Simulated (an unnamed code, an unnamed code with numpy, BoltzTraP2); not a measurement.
## What limits the mobility in BAs

Aim: how strongly do carriers in BAs couple to the lattice, and what mobility can be expected? The cell was relaxed beforehand at this level; its volume lies 2.0 % over that of the starting entry.

Program: the unnamed code. Level of theory: DFT PBE, scalar-relativistic, plane waves, PAW. Results are calculated unless marked as measured.

**What experiment says.**

“Thermal expansion coefficients of high thermal conducting BAs and BP materials” (2019, arxiv:1906.04101) reports for BAs, zinc blende, by single-crystal XRD (Mo K-alpha) (CVT-grown single crystal, 100 K): lattice constant a (cubic a at 100 K) 4.7741 ± 0.0015 Å.

“Basic Physical Properties of Cubic Boron Arsenide” (2019, arxiv:1911.11281) reports for BAs, zinc blende, by UV-visible absorption (single crystal grown by chemical vapor transport, 300 K): band gap (indirect optical gap from absorption edge) 1.82 eV [room-temperature optical absorption edge, not a zero-temperature fundamental gap].

### Step 1. The structure

The structure is cubic, space group F-43m (No. 216). The conventional cell has a = 4.809 Å, b = 4.809 Å, c = 4.809 Å, α = 90.00°, β = 90.00°, γ = 90.00°. Nearest to B lie 4 As at 2.08 Å. Nearest to As lie 4 B at 2.08 Å. Farther neighbours are not listed.

### Step 2. Tight relaxation

The runs that follow take small differences, which need a base closer to rest than an ordinary relaxation gives.

File input.yaml:

```yaml
crystal:
  lattice:
    - [0.0, 2.4044111616, 2.4044111616]
    - [2.4044111616, 0.0, 2.4044111616]
    - [2.4044111616, 2.4044111616, 0.0]
  atoms:
    - { symbol: B, position: [0.0, 0.0, 0.0] }
    - { symbol: As, position: [0.75, 0.75, 0.75] }
kpoints:
  mp_grid: { grid: [10, 10, 10] }
hamiltonian:
  xc: pbe
scf:
  occupations: { method: fixed }
output:
  forces: true
  stress: true
  eigenvalues: true
relax:
  adjacent_minimum: "off"
  f_tol: 0.001
  max_steps: 60
  cell: { stress_tol: 0.01 }
```

Command:

```
$ dft run input.yaml --threads 2 --pin off --max-ram 5120MiB --backend cpu --events-out ev --progress --plain --runs-dir out
```

Numbers of over 12 decimals in the logs are rounded to 6 here.

What it wrote:

```text
Engine: dft, x86_64-unknown-linux-gnu
Pseudopotentials: kind: paw
Pseudopotential: B, paw, valence charge 3, recommended cutoff 420 eV (normal), B.paw
Pseudopotential: As, paw, valence charge 15, recommended cutoff 420 eV (normal), As.paw
Functional definition: PBE
  parameter kappa = 0.804
  parameter beta = 0.066725
  exchange = pbe_x(kappa = kappa, mu = beta*pi^2/3)
[...]
--- Relaxed structure (3 steps of the walk, 3 accepted, 2 SCFs on fresh bases) ---
  F+E_penalty+E_count = -5012.10499191 eV   max|allowed force component| = 8.719e-17 eV/Å   (the final SCF, on the basis selected at the relaxed cell)
  cell:  # Å, volume = 27.8088 Å³
    - [0, 2.404644, 2.404644]
    - [2.404644, 0, 2.404644]
    - [2.404644, 2.404644, 0]
  atoms:
    - { symbol: B, position: [0, 0, 0] }
    - { symbol: As, position: [0.75, 0.75, 0.75] }
[key lines of the parts left out:]
SCF converged after 3 iterations
Free energy (F): -5012.104992 eV
Fermi energy:    10.805873 eV
P = ⅓ Tr σ = 0.0002 GPa (0.002 kbar)
```

Run time: 1.8 s. Hardware: 2 threads of AMD EPYC 9R45, shared host; peak memory 0.38 GiB; 3.4 s of CPU time.

Little changed from the start: no atom moved by 0.005 Å and no cell edge by 0.1 %.

This step gave:

```
free energy                         : -5012.1050 eV
pressure                            : 1.63e-4 GPa
energy per atom                     : -2506.0525 eV
volume per atom                     : 13.90 Å³
VBM k                               : 0, 0, 0
CBM k                               : 0, 0.4, 0.4
gap on the ground-state mesh        : 1.204 eV
direct gap on the ground-state mesh : 3.256 eV
```

### Step 3. Effective masses

Central differences along 13 directions give the curvature at each extremum. Two step lengths are used, which the caption names.

File input.yaml:

```yaml
crystal:
  lattice:
    - [0.0, 2.4046442926, 2.4046442926]
    - [2.4046442926, 0.0, 2.4046442926]
    - [2.4046442926, 2.4046442926, 0.0]
  atoms:
    - { symbol: B, position: [0.0, 0.0, 0.0] }
    - { symbol: As, position: [0.75, 0.75, 0.75] }
kpoints:
  mp_grid: { grid: [10, 10, 10] }
hamiltonian:
  xc: pbe
scf:
  occupations: { method: gaussian, width: 0.01 }
  n_extra_bands: 8
output:
  eigenvalues: true
  eigenstates:
    kpoints:
      - [0.0, 0.397960104, 0.397960104]
      - [0.0, 0.401021792, 0.401021792]
      - [0.003061688, 0.397960104, 0.401021792]
      - [0.003061688, 0.401021792, 0.397960104]
      - [0.00216494, 0.400125044, 0.402289985]
      - [-0.00216494, 0.400125044, 0.397960104]
      - [0.00216494, 0.402289985, 0.400125044]
      - [-0.00216494, 0.397960104, 0.400125044]
      [... 98 more points cut here ...]
checkpoint:
  read: start.run
  write: ck
  compress: false
  write_wavefunctions: false
  write_every: 100000
```

What it wrote:

```text
Warning: checkpoint.read: basis.xc_grid differs: saved 2, current 1 (points along each axis for each point of the dense box; where the key is left out runs that use forces, runs that use the stress, dielectric runs by a finite field, finite-displacement phonons, runs of phonons.displacement_patterns under a GGA or a meta-GGA, phonons by method: dfpt, dielectric runs by the response, runs on support functions, runs on [...]
[...]
--- Band table (eV; the first three rows and the last of 47) ---
  k-point 0: bands = [... 5 lower, -4.4148, 10.8059, 10.8059, 10.8059, 14.0618, 14.0618, 14.0618, 15.2243, ... 4 higher]
  k-point 1: bands = [... 5 lower, -4.2536, 9.4226, 10.5118, 10.5118, 14.1613, 14.4506, 14.4506, 16.1499, ... 4 higher]
  k-point 2: bands = [... 5 lower, -3.7785, 7.0923, 9.9493, 9.9493, 13.9136, 15.1582, 15.1582, 17.8232, ... 4 higher]
  k-point 46: bands = [... 5 lower, -0.2033, 2.7907, 5.5719, 5.8230, 15.3284, 15.6135, 18.5174, 18.6538, ... 4 higher]
[key lines of the parts left out:]
SCF converged after 6 iterations
Free energy (F): -5012.104991 eV
Fermi energy:    11.408025 eV
```

Elapsed: 0.83 s, on 2 threads; peak memory 0.35 GiB.

This step gave:

```
gap                             : 1.204 eV
least direct gap at the extrema : 3.256 eV
```

Principal masses from central differences at 0.008 and 0.03 1/Å; none where several bands meet, where no mass tensor could be fitted or where the gap at the point is too small for a parabola. Band extrema:

```
      band     point  k1     k2     k3  valleys in the zone  degeneracy  E - E_VBM (eV)  direct gap there (eV)  m1 (m_e)  m2 (m_e)  m3 (m_e)  DOS mass of one valley (m_e)  conductivity mass (m_e)  non-parabolicity (1/eV)
conduction  Γ-X 0.80   0  0.398  0.398                    6           1           1.204                  4.965     0.216     0.216      1.09                         0.371                    0.295                        -
   valence         Γ   0      0      0                    1           3               0                  3.256         -         -         -                             -                        -                        -
```

The refined gap is 1.204 eV, within a few meV of the value on the ground-state mesh. The valence top is threefold here, which spin–orbit coupling would split.

### Step 4. Deformation potentials

Levels of different cells share no zero. Differences between bands need none; single edges are taken against the potential at the nuclei and a deep semicore band.

This step: DFT PBE, scalar-relativistic, plane waves, PAW (unnamed code with numpy post-processing).

This step gave:

* bulk modulus: 131.6 GPa
* conduction volume potential: -0.277 eV, from the deepest semicore band
* valence volume potential: -1.262 eV, from the deepest semicore band
* C11: 267 GPa
* C12: 63.8 GPa
* C44: 144.9 GPa
* shear deformation potential b: -3.197 eV (Bir-Pikus, valence band at Γ)
* shear deformation potential d: -4.268 eV (Bir-Pikus, valence band at Γ)
* Ξu of the Δ valleys: 12.83 eV, Herring-Vogt Xi_u of that conduction valley
* effective acoustic potentials: 8.16, 6.88 eV, electrons and holes, as the scattering model takes them: the volume part, with a shear part where a uniaxial potential or b and d were obtained; below cubic symmetry the r.m.s. over the strain directions that were run, each counted once
* volume deformation potential of the gap: 0.985 eV, dE_gap/dlnV
* pressure coefficient of the gap: -7.5 meV/GPa

Central differences at +-0.005; hydro per unit volume strain; trig: xy = yz = xz; mean over a degenerate set; potential at the nuclei: smooth potential under a Gaussian of 0.2 Å, mean over atoms; neither reference gives absolute potentials. Deformation, by row:

```
strain        band     point  kx (Å⁻¹)  ky (Å⁻¹)  kz (Å⁻¹)  dE/d(strain), from the electrostatic potential at the nuclei (eV)  the same from the deepest semicore band (eV)  lowest branch less the mean (eV)  highest branch less the mean (eV)
 hydro  conduction  Γ-X 0.80      1.04         0         0                                                              1.622                                        -0.277                                 -                                  -
 hydro     valence         Γ         0         0         0                                                              0.637                                        -1.262                                 0                                  0
    zz  conduction  Γ-X 0.80      1.04         0         0                                                             -2.657                                        -4.552                                 -                                  -
    zz  conduction  Γ-X 0.80         0         0      1.04                                                              10.17                                         8.279                                 -                                  -
    zz     valence         Γ         0         0         0                                                              0.637                                        -1.258                            -6.393                              3.197
  trig  conduction  Γ-X 0.80      1.04         0         0                                                              0.043                                          0.05                                 -                                  -
  trig     valence         Γ         0         0         0                                                             -0.003                                         0.004                            -14.79                              7.392
```

One per cent more volume, by uniform scaling, moves the gap of 1.20 eV by +10 meV.

### Step 5. Linear response at Γ

The response to fields and displacements at Γ gives ε∞, the Born charges and the optical modes.

This step: DFT PBE, scalar-relativistic, plane waves, PAW (unnamed code).

input.yaml, the sections that differ from step 3:

```yaml
scf:
  occupations: { method: fixed }
output:
  eigenvalues: true
phonons:
  method: dfpt
  dielectric: true
  rigid_motions: translations
# crystal, kpoints, hamiltonian: as in step 3
# checkpoint: removed
```

What it wrote:

```text
[...]
Crystal: 2 atoms, lattice volume = 27.809 Å³
Basis set: ecut = 420 eV, 537 PW (Γ), exchange–correlation on 48×48×48 points (8 copies of the dense FFT grid, shifted against one another)
Bands: 13, of which v1, the nominal top of the filled ones, is band 9 counted from 1 (8 counted from 0)
Symmetry: 24 space group operations
k-points: 171 of 1000 (irreducible under 4 space group operations, time reversal used)
[...]
optical modes at Γ + LO–TO along q̂ = [1.0000, 0.0000, 0.0000]:
      ω (cm⁻¹)  modes    IR ((D/Å)²/amu)
[...]
optical modes at Γ + LO–TO along q̂ = [0.0000, 1.0000, 0.0000]:
      ω (cm⁻¹)  modes    IR ((D/Å)²/amu)
        677.37      2             0.9565
        680.11      1             0.4783
  optical modes at Γ + LO–TO along q̂ = [0.0000, 0.0000, 1.0000]:
      ω (cm⁻¹)  modes    IR ((D/Å)²/amu)
        677.37      2             0.9565
        680.11      1             0.4783
[key lines of the parts left out:]
SCF converged after 7 iterations
Free energy (F): -5012.104992 eV
Fermi energy:    10.805873 eV
```

It took 10 s on 2 threads; peak memory 0.62 GiB; 20 s of CPU time.

This step gave:

- Γ frequencies: 0, 0, 0, 677.4, 677.4, 677.4 cm⁻¹ (negative: imaginary), no LO-TO term
- point group: -43m

ε∞:

```
9.86 0.00 0.00
0.00 9.86 0.00
0.00 0.00 9.86
```

ε₀ (ions relaxed, fixed cell):

```
9.94 0.00 0.00
0.00 9.94 0.00
0.00 0.00 9.94
```

Born charge (rows field, columns displacement) (e), principal values of the symmetric part by kind of site:

```
atom  atoms with these values      low   middle     high     mean
  B1                        1  -0.4425  -0.4425  -0.4425  -0.4425
 As2                        1   0.4425   0.4425   0.4425   0.4425
```

In full for B1:

```
-0.4425  0.0000  0.0000
 0.0000 -0.4425  0.0000
 0.0000  0.0000 -0.4425
```

Transverse modes. Infrared lines, with heights relative to the strongest:

```
position (cm⁻¹)  label  IR intensity ((D/A)^2/amu), degenerate modes summed, relative
            677     T2                                                            100
```

No LO-TO term; unit eigenvectors of the mass-weighted matrix. The modes at Γ (shares of kinetic energy by element, %):

```
mode  frequency (cm⁻¹)  symmetry  B %  As %
   1               0.0        T2   13    87
   2               0.0        T2   13    87
   3               0.0        T2   13    87
   4             677.4        T2   87    13
   5             677.4        T2   87    13
   6             677.4        T2   87    13
```

Displacements in mode 5 (677.4 cm⁻¹), the largest set to 1:
```
B1   1.00  0.00  0.00
As2 -0.14  0.00  0.00
```

The ions add only 0.08 to the dielectric constant, as the Born charges are small.

### Step 6. Polaron and mobility models

The masses and dielectric data now enter closed formulas: Feynman's polaron for polar coupling, and, with the potentials and the stiffness, relaxation times for acoustic, polar and impurity scattering.

This step: DFT PBE, scalar-relativistic, plane waves, PAW (unnamed code with numpy post-processing).

Numbers from this step:

* electron hydrogenic level: 40.6 meV, effective-mass donor or acceptor, conductivity mass and static constant
* electron bohr radius: 17.8 Å
* hole hydrogenic level: 38.9 meV, effective-mass donor or acceptor, conductivity mass and static constant
* hole bohr radius: 18.6 Å
* Fröhlich estimate of the gap shift: -1.1 meV, zero-point, weak-coupling estimate
* Wannier exciton binding: 20.2, 19.9 meV, with eps_inf and with eps_static

Parabolic valleys; elastic rates added, polar scattering with in-scattering (Rode's ladder). Electrons at 300 K, model:

```
n = N_ionised (cm^-3)  mobility (cm²/Vs)  |S| (uV/K)  conductivity (S/cm)  power factor (uW/cm K²)
              1.00e15               3660        1075                0.587                    0.678
              1.00e16               3020         893                 4.83                     3.85
              1.00e17               1800         728                 28.9                     15.3
              1.00e18                746         565                  120                     38.2
              1.00e19                341         363                  547                     72.2
              1.00e20                251         149                 4020                     89.8
```

Parabolic valleys; elastic rates added, polar scattering with in-scattering (Rode's ladder). Holes at 300 K, model:

```
n = N_ionised (cm^-3)  mobility (cm²/Vs)  |S| (uV/K)  conductivity (S/cm)  power factor (uW/cm K²)
              1.00e15               4660        1025                0.747                    0.786
              1.00e16               3750         845                 6.01                     4.29
              1.00e17               2130         681                 34.2                     15.9
              1.00e18                832         519                  133                       36
              1.00e19                350         321                  561                     57.8
              1.00e20                194         125                 3110                     48.8
```

(Part 1 of 2 ends here.)

[Launcher and loader lines and one remark on files are left out of these logs.]

[Logs are printed without paths, hosts, clocks, repeated set-up lines and the standing remarks that a program may print on its own settings, such as how far it seeks lower states.]

[Hosts, paths, dates, database ids (printed as entryN), source tags and the programs' standing remarks are cut or masked in the printed files.]
